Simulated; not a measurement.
Records of electronic-structure calculations.

```cif
data_mgau
_symmetry_space_group_name_H-M 'Pm-3m'
_symmetry_Int_Tables_number 221
_cell_length_a 3.2587
_cell_length_b 3.2587
_cell_length_c 3.2587
_cell_angle_alpha 90.000
_cell_angle_beta 90.000
_cell_angle_gamma 90.000
_cell_volume 34.60
loop_
_atom_site_label
_atom_site_type_symbol
_atom_site_symmetry_multiplicity
_atom_site_Wyckoff_symbol
_atom_site_fract_x
_atom_site_fract_y
_atom_site_fract_z
_atom_site_occupancy
Mg1 Mg 1 b 0.50000 0.50000 0.50000 1
Au1 Au 1 a 0.00000 0.00000 0.00000 1
_calc_subject 'MgAu (Pm-3m): phonons and vibrational spectra'
_calc_method 'DFT PBEsol, scalar-relativistic, plane waves, PAW'
_calc_program 'unnamed code'
_calc_settings_of_one_run 'cutoff 420 eV, 12×12×12 k-mesh, 4×4×4 q-mesh, Methfessel-Paxton occupations, smearing width 0.15 eV'
_calc_cost '4 runs, 4.9 min in all on 4 threads of Arm Neoverse V1, shared host (the runs of this entry)'
_calc_notes 'The database entry behind the starting cell differs from later determinations by our own check (0.1 to 0.3 % short, probably kX units). With no gap, or one that is small against the smearing, the frequencies hang on the k mesh and the smearing, most of all near Kohn anomalies. The phonon runs are without spin polarisation, although the cell has an odd electron count. Spin-orbit coupling is left out, which can matter for the heavy elements here. These are harmonic frequencies at zero temperature: anharmonic shifts, linewidths and thermal expansion are left out.'
_calc_space_group_after_relaxation_within_0p01_a 'Pm-3m'
_calc_volume_per_atom '17.3 Å³'
_calc_electronic_character 'no gap on this mesh'
_calc_highest_optical_mode_at_the_zone_centre_no_lo_to_term '205 cm⁻¹'
_calc_lowest_optical_zone_centre_mode '205 cm⁻¹'
_calc_lowest_mode_on_the_q_mesh_acoustic_modes_at_gamma_apart '25.6 cm⁻¹'
_calc_highest_frequency_on_the_path_or_at_a_solved_wavevector '279 cm⁻¹'
_calc_zero_point_energy_per_atom '27.0 meV'
_calc_heat_capacity_at_300_k '23.6 J/(mol atoms K)'
_calc_vibrational_entropy_at_300_k '41.2 J/(mol atoms K)'
_calc_debye_temperature_second_moment '320 K'
_calc_imaginary_modes_on_the_4x4x4_q_mesh 'none'
```

[Logs are printed without paths, hosts, clocks, repeated set-up lines and the standing remarks that a program may print on its own settings, such as how far it seeks lower states.]

[Hosts, paths, dates, database ids (printed as entryN), source tags and the programs' standing remarks are cut or masked in the printed files.]
